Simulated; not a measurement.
# KI (Pm-3m): heat capacity C_V against temperature, fitted and tested on a withheld row

System: KI (Pm-3m), 1 K and 1 I in the cell. Cell as run: a = 4.121, b = 4.121, c = 4.121 Å, angles 90.0, 90.0, 90.0°, 2 atoms. From the study “Lattice dynamics of KI (Pm-3m)”.

Method: DFT LDA, scalar-relativistic, plane waves, PAW; PAW set soft_1. Settings shared by all rows: cutoff 420 eV, 8×8×8 k-mesh, 4×4×4 q-mesh, fixed occupations, PAW set soft 1. Without the field, the optical modes at Γ form one degenerate level at 88 cm⁻¹. With the macroscopic field of the longitudinal modes the top of the zone-centre spectrum lies at 133 cm⁻¹, against 88 cm⁻¹ without it. Spin-orbit coupling is left out, which can matter for the heavy elements here. These are harmonic frequencies at zero temperature: anharmonic shifts, linewidths and thermal expansion are left out.

Harmonic thermodynamic functions per atom, from the density of states. Interpolated from a 4×4×4 q mesh.

The table, with one value held back:

```
temperature (K)  heat capacity C_V (J/mol-atom/K)
              0                              0.00
             50                             16.91
            100                             22.41
            200                                 ?
            300                             24.64
            400                             24.77
            500                             24.83
            600                             24.86
            700                             24.88
            800                             24.90
            900                             24.91
           1000                             24.91
```

Choose a law, fit it, and give the withheld heat capacity C_V (temperature = 200 K).

**Law.** At high temperature the harmonic heat capacity approaches 3R as C_V = 3R (1 − Θ²/20T² + b/T⁴), a parabola in 1/T², with Θ the second-moment Debye temperature. Only rows above 0.85 × 3R are used. In symbols, C_V = c0 + c1 w + c2 w², w = 10⁴/T², with heat capacity C_V in J/mol-atom/K.

**Fit.** Least squares on 9 rows gives c0 = 24.9389, c1 = -2.7175 and c2 = 0.18868.

```
temperature (K)         w  computed     fit  computed − fit
            100         1     22.41  22.410           0.000
            300   0.11111     24.64  24.639           0.001
            400    0.0625     24.77  24.770           0.000
            500      0.04     24.83  24.831          -0.001
            600  0.027778     24.86  24.864          -0.004
            700  0.020408     24.88  24.884          -0.004
            800  0.015625     24.90  24.896           0.004
            900  0.012346     24.91  24.905           0.005
           1000      0.01     24.91  24.912          -0.002
```

The intercept, 24.94, stands against 3R = 24.94 J/(mol K). From the linear term, Θ = √(−20 × 10⁴ c1 / c0) = 148 K.

**Prediction.** At temperature = 200 K, w = 0.25, so the law predicts 24.271 J/mol-atom/K. The computed value is 24.26 J/mol-atom/K, 0.011 below the prediction (under 0.1 % of it). The row lies between fitted rows, so this is an interpolation. The miss is 4.3 times the rms residual of the fit, 0.003.

Cost of the run (DFPT phonons, LDA, KI, 2 atoms, k-mesh 8×8×8, cutoff 420 eV, q-mesh 4×4×4): 92 s of wall time on 4 threads of Intel Xeon Platinum 8488C (Sapphire Rapids), shared host.

[Logs are printed without paths, hosts, clocks, repeated set-up lines and the standing remarks that a program may print on its own settings, such as how far it seeks lower states.]

[Hosts, paths, dates, database ids (printed as entryN), source tags and the programs' standing remarks are cut or masked in the printed files.]
